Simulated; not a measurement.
# Collinear magnetic orders of CrCl3, part 2 of 2

Wanted: the moments of CrCl3 and the energy of each order that was tried.

Plane-wave spin-polarised DFT; first run at LDA with U = 3.5 eV on Cr d; each input names its own settings.

So far, largest site moment (μB): step 2 (start 1: ferro ++) 2.82; step 3 (run 2 (antiferro +−)) 2.78.

## Step 4: Run 3 (antiferro q=(1/2,1/2,1/2) +−+−)

Level of this step: LDA with U = 3.5 eV on Cr d; plane-wave spin-polarised DFT, collinear, default PAW files, self-consistent single point.

Wavevectors q are in fractions of the reciprocal vectors of the first cell as typed.

To compare like with like, the orbital state of the lowest run so far is carried over.

This order needs a doubled cell of 16 atoms.

Input file input.yaml:

```yaml
crystal:
  lattice:
    - [5.9961100616, 3.4618557582, 11.923472787]
    - [0.0, 3.4618557582, 11.923472787]
    - [2.9980550308, -1.7309278791, 11.923472787]
  atoms:
    - { symbol: Cr, position: [0.833265295, 0.33346941, 0.33346941], spin: 3.0 }
    - { symbol: Cr, position: [0.333265295, 0.33346941, 0.33346941], spin: -3.0 }
    - { symbol: Cr, position: [0.666734705, 0.66653059, 0.66653059], spin: 3.0 }
    - { symbol: Cr, position: [0.166734705, 0.66653059, 0.66653059], spin: -3.0 }
    - { symbol: Cl, position: [0.1069814, 0.07437532, 0.43065408] }
    - { symbol: Cl, position: [0.6069814, 0.07437532, 0.43065408] }
    - { symbol: Cl, position: [0.03763548, 0.56934592, 0.2810078] }
    - { symbol: Cl, position: [0.53763548, 0.56934592, 0.2810078] }
    - { symbol: Cl, position: [0.46236452, 0.43065408, 0.7189922] }
    - { symbol: Cl, position: [0.96236452, 0.43065408, 0.7189922] }
    - { symbol: Cl, position: [0.68135672, 0.2810078, 0.92562468] }
    - { symbol: Cl, position: [0.18135672, 0.2810078, 0.92562468] }
    - { symbol: Cl, position: [0.3930186, 0.92562468, 0.56934592] }
    - { symbol: Cl, position: [0.8930186, 0.92562468, 0.56934592] }
    - { symbol: Cl, position: [0.81864328, 0.7189922, 0.07437532] }
    - { symbol: Cl, position: [0.31864328, 0.7189922, 0.07437532] }
magnetization:
  spin_polarized: true
kpoints:
  mp_grid: { grid: [3, 6, 6] }
hamiltonian:
  xc: lda
  hubbard:
    occupation_matrices:
      a0_more:
        matrix:
          - [0.9874, 0.0, 0.0, 0.0, 0.0]
          - [0.0, 0.6177, 0.0, 0.2606, -0.0004]
          - [0.0, 0.0, 0.6177, -0.0004, -0.2606]
          - [0.0, 0.2606, -0.0004, 0.8054, 0.0]
          - [0.0, -0.0004, -0.2606, 0.0, 0.8054]
      a0_less:
        matrix:
          - [0.0707, 0.0, 0.0, 0.0, 0.0]
          - [0.0, 0.1838, 0.0, -0.0764, 0.0001]
          - [0.0, 0.0, 0.1838, 0.0001, 0.0764]
          - [0.0, -0.0764, 0.0001, 0.1319, 0.0]
          - [0.0, 0.0001, 0.0764, 0.0, 0.1319]
      a1_more:
        matrix:
          - [0.9874, 0.0, 0.0, 0.0, 0.0]
          - [0.0, 0.6177, 0.0, 0.2606, -0.0004]
          - [0.0, 0.0, 0.6177, -0.0004, -0.2606]
          - [0.0, 0.2606, -0.0004, 0.8054, 0.0]
          - [0.0, -0.0004, -0.2606, 0.0, 0.8054]
      a1_less:
        matrix:
          - [0.0707, 0.0, 0.0, 0.0, 0.0]
          - [0.0, 0.1838, 0.0, -0.0764, 0.0001]
          - [0.0, 0.0, 0.1838, 0.0001, 0.0764]
          - [0.0, -0.0764, 0.0001, 0.1319, 0.0]
          - [0.0, 0.0001, 0.0764, 0.0, 0.1319]
    sites:
      - { site: 0, l: d, u_eff: 3.5, starting_ns: [{ spin: up, occupation_matrix: a0_more }, { spin: down, occupation_matrix: a0_less }] }
      - { site: 1, l: d, u_eff: 3.5, starting_ns: [{ spin: up, occupation_matrix: a0_less }, { spin: down, occupation_matrix: a0_more }] }
      - { site: 2, l: d, u_eff: 3.5, starting_ns: [{ spin: up, occupation_matrix: a1_more }, { spin: down, occupation_matrix: a1_less }] }
      - { site: 3, l: d, u_eff: 3.5, starting_ns: [{ spin: up, occupation_matrix: a1_less }, { spin: down, occupation_matrix: a1_more }] }
    projectors: ortho-atomic
scf:
  occupations: { method: fermi_dirac, width: 0.02 }
  lower_state_search: "off"
checkpoint:
  write: ground.run
  compress: false
  write_wavefunctions: false
  write_every: 100000
```

Launch:

```console
$ dft run input.yaml --threads 4 --pin off --max-ram 8192MiB --backend cpu --events-out ev --progress --plain --runs-dir out
```

Numbers of over 12 decimals in the logs are rounded to 6 here.

The log of the run:

```text
[...]
Crystal: 16 atoms, lattice volume = 371.255 Å³
Basis set: ecut = 420 eV, 7203 PW (Γ)
Bands: 92, of which v1, the nominal top of the filled ones, is band 70 counted from 1 (69 counted from 0)
Symmetry: 6 space group operations
[...]
k-points: 20 of 108
[...]
Starting moments: Σ|m| = 12 μB on 4 of 16 sites
[...]
Free energy (F): -25828.987596 eV
[...]
Internal energy: -25828.987596 eV  (E = F + TS)
E sigma→0 (E₀):  -25828.987596 eV
Fermi energy:    3.841129 eV
[...]
--- Specified on-site occupations, and those of the state reported ---
  electrons in the specified blocks: 18.1428 specified, 18.1463 found
[...]
Occupation matrices written to <dir>
[key lines of the parts left out:]
SCF converged after 15 iterations
Magnetization: 0.0000 μB (70.0000 up, 70.0000 down)
```

It took 16 s on 4 threads of Arm Neoverse V2, shared host; peak memory 2 GiB.

Site moment by atom:

```
atom  site moment (μB)
 Cr1              2.78
 Cr2             -2.78
 Cr3              2.78
 Cr4             -2.78
 Cl5              0.00
 Cl6              0.00
 Cl7              0.00
 Cl8              0.00
 Cl9              0.00
Cl10              0.00
Cl11              0.00
Cl12              0.00
Cl13              0.00
Cl14              0.00
Cl15              0.00
Cl16              0.00
```

The run ends antiferromagnetic, with moments up to 2.78 μB, 6.08 meV an atom above the first run in free energy.

## Step 5: Order 4, typed as antiferro q=(0,0,1/2) +−−+

A self-consistent run from these starting moments shows which magnetic state they lead to.

The shells start from the occupation matrices of the lowest run so far, in the hope that the orders share one orbital state.

This order needs a doubled cell of 16 atoms.

This run holds the same structure in another cell (a 13.788 → 6.894 Å, b 12.416 → 6.894 Å, c 12.416 → 13.788 Å, α 27.9 → 51.6°, β 25.8 → 51.6°, γ 25.8 → 51.6°).

Input file input.yaml:

```yaml
crystal:
  lattice:
    - [2.9980550308, 1.7309278791, 5.9617363935]
    - [-2.9980550308, 1.7309278791, 5.9617363935]
    - [0.0, -6.9237115164, 11.923472787]
  atoms:
    - { symbol: Cr, position: [0.33346941, 0.33346941, 0.166734705], spin: 3.0 }
    - { symbol: Cr, position: [0.33346941, 0.33346941, 0.666734705], spin: -3.0 }
    - { symbol: Cr, position: [0.66653059, 0.66653059, 0.333265295], spin: -3.0 }
    - { symbol: Cr, position: [0.66653059, 0.66653059, 0.833265295], spin: 3.0 }
    - { symbol: Cl, position: [0.7189922, 0.07437532, 0.21532704] }
    - { symbol: Cl, position: [0.7189922, 0.07437532, 0.71532704] }
    - { symbol: Cl, position: [0.92562468, 0.56934592, 0.1405039] }
    - { symbol: Cl, position: [0.92562468, 0.56934592, 0.6405039] }
    - { symbol: Cl, position: [0.07437532, 0.43065408, 0.3594961] }
    - { symbol: Cl, position: [0.07437532, 0.43065408, 0.8594961] }
    - { symbol: Cl, position: [0.56934592, 0.2810078, 0.46281234] }
    - { symbol: Cl, position: [0.56934592, 0.2810078, 0.96281234] }
    - { symbol: Cl, position: [0.2810078, 0.92562468, 0.28467296] }
    - { symbol: Cl, position: [0.2810078, 0.92562468, 0.78467296] }
    - { symbol: Cl, position: [0.43065408, 0.7189922, 0.03718766] }
    - { symbol: Cl, position: [0.43065408, 0.7189922, 0.53718766] }
magnetization:
  spin_polarized: true
kpoints:
  mp_grid: { grid: [6, 6, 3] }
hamiltonian:
  xc: lda
  hubbard:
    occupation_matrices:
      a0_more:
        matrix:
          - [0.9874, 0.0, 0.0, 0.0, 0.0]
          - [0.0, 0.6177, 0.0, 0.2606, -0.0004]
          - [0.0, 0.0, 0.6177, -0.0004, -0.2606]
          - [0.0, 0.2606, -0.0004, 0.8054, 0.0]
          - [0.0, -0.0004, -0.2606, 0.0, 0.8054]
      a0_less:
        matrix:
          - [0.0707, 0.0, 0.0, 0.0, 0.0]
          - [0.0, 0.1838, 0.0, -0.0764, 0.0001]
          - [0.0, 0.0, 0.1838, 0.0001, 0.0764]
          - [0.0, -0.0764, 0.0001, 0.1319, 0.0]
          - [0.0, 0.0001, 0.0764, 0.0, 0.1319]
      a1_more:
        matrix:
          - [0.9874, 0.0, 0.0, 0.0, 0.0]
          - [0.0, 0.6177, 0.0, 0.2606, -0.0004]
          - [0.0, 0.0, 0.6177, -0.0004, -0.2606]
          - [0.0, 0.2606, -0.0004, 0.8054, 0.0]
          - [0.0, -0.0004, -0.2606, 0.0, 0.8054]
      a1_less:
        matrix:
          - [0.0707, 0.0, 0.0, 0.0, 0.0]
          - [0.0, 0.1838, 0.0, -0.0764, 0.0001]
          - [0.0, 0.0, 0.1838, 0.0001, 0.0764]
          - [0.0, -0.0764, 0.0001, 0.1319, 0.0]
          - [0.0, 0.0001, 0.0764, 0.0, 0.1319]
    sites:
      - { site: 0, l: d, u_eff: 3.5, starting_ns: [{ spin: up, occupation_matrix: a0_more }, { spin: down, occupation_matrix: a0_less }] }
      - { site: 1, l: d, u_eff: 3.5, starting_ns: [{ spin: up, occupation_matrix: a0_less }, { spin: down, occupation_matrix: a0_more }] }
      - { site: 2, l: d, u_eff: 3.5, starting_ns: [{ spin: up, occupation_matrix: a1_less }, { spin: down, occupation_matrix: a1_more }] }
      - { site: 3, l: d, u_eff: 3.5, starting_ns: [{ spin: up, occupation_matrix: a1_more }, { spin: down, occupation_matrix: a1_less }] }
    projectors: ortho-atomic
scf:
  occupations: { method: fermi_dirac, width: 0.02 }
  lower_state_search: "off"
checkpoint:
  write: ground.run
  compress: false
  write_wavefunctions: false
  write_every: 100000
```

The log of the run:

```text
[...]
Crystal: 16 atoms, lattice volume = 371.255 Å³
Basis set: ecut = 420 eV, 7251 PW (Γ)
Bands: 92, of which v1, the nominal top of the filled ones, is band 70 counted from 1 (69 counted from 0)
Symmetry: 2 space group operations
[...]
k-points: 56 of 108
[...]
Starting moments: Σ|m| = 12 μB on 4 of 16 sites
[...]
Free energy (F): -25829.010310 eV
[...]
Internal energy: -25829.010310 eV  (E = F + TS)
E sigma→0 (E₀):  -25829.010310 eV
Fermi energy:    3.853329 eV
[...]
--- Specified on-site occupations, and those of the state reported ---
  electrons in the specified blocks: 18.1428 specified, 18.1429 found
[...]
Occupation matrices written to <dir>
[key lines of the parts left out:]
SCF converged after 15 iterations
Magnetization: 0.0000 μB (70.0000 up, 70.0000 down)
```

Elapsed: 36 s, on 4 threads; peak memory 3 GiB; 2.4 min of CPU time.

The run ends antiferromagnetic, with moments up to 2.79 μB, 4.66 meV an atom above the first run in free energy.

## Step 6: Energies of the orders

Lowest of the starts tried; no proof of the ground state. Ranking, by row:

```csv
typed order,final state,order kept,energy over the lowest (meV an atom),energy (meV a magnetic atom),largest moment (μB),net moment (μB a cell),atoms
ferro ++,ferromagnetic,yes,0,0,2.816,6,8
"antiferro q=(0,0,1/2) +--+",antiferromagnetic,yes,4.658,18.63,2.791,0,16
antiferro +-,antiferromagnetic,yes,6.022,24.09,2.783,0,8
"antiferro q=(1/2,1/2,1/2) +-+-",antiferromagnetic,yes,6.077,24.31,2.782,0,16
```

## Step 7: Check by the couplings

Couplings from a run on the lowest state (constrained moments), for some of the shells:

| pair | distance (Å) | mean J (meV) | range within the shell (meV) |
| --- | --- | --- | --- |
| Cr–Cr | 3.46 | 4.24 | 0 |
| Cr–Cr | 5.96 | 0.0213 | 0 |
| Cr–Cr | 6.00 | 0.236 | 0 |
| Cr–Cr | 6.89 | 0.0478 | 0.0081 |
| Cr–Cr | 6.92 | -0.0625 | 0 |
| Cr–Cr | 8.45 | -0.00285 | 0.0059 |
| Cr–Cr | 9.14 | 4.3e-4 | 0 |
| Cr–Cr | 9.16 | -0.00251 | 0 |

With E = −Σ J e·e over ordered pairs, summed pair by pair out to 11.93 Å, the orders cost (meV a magnetic atom):

```csv
typed order,self-consistent,from the couplings
ferro ++,0.0,0.0
"antiferro q=(0,0,1/2) +--+",18.6,19.1
antiferro +-,24.1,25.4
"antiferro q=(1/2,1/2,1/2) +-+-",24.3,25.6
```

## Step 8: Outcome

```yaml
lowest_state_found: ferromagnetic (typed ferro ++)
largest_site_moment_in_that_state: 2.82 μB
net_moment_a_cell_in_that_state: 6 μB
next_state: antiferromagnetic, 18.6 meV a magnetic atom higher
```

Of the runs that finished, the ferromagnetic state from the start «ferro ++» lies lowest, with moments up to 2.82 μB, 19 meV a magnetic atom below the next, an antiferromagnetic state. The moments on Cr change by no more than 2 % between the orders, so they keep their size. The couplings rank the orders as the self-consistent runs do; the largest miss is 1.27 meV, on an order at 24.1 meV.

**Limits.** Only the starts of this study were tried; further patterns, canted and longer-period orders are not in the ranking. The cell is a computed entry of a database, at its computed volume; whether it is the phase that this substance takes at low temperature was not checked, so the results belong to this structure alone.

[Logs and program files are shortened in this print: banners, set-up blocks, solver, clock and traceback lines can be left out without a mark of their own.]

[Logs are printed without paths, hosts, clocks, repeated set-up lines and the standing remarks that a program may print on its own settings, such as how far it seeks lower states.]

[Hosts, paths, dates, database ids (printed as entryN), source tags and the programs' standing remarks are cut or masked in the printed files.]

[Where a cell is said to come from a database of computed structures, the database is the Materials Project.]
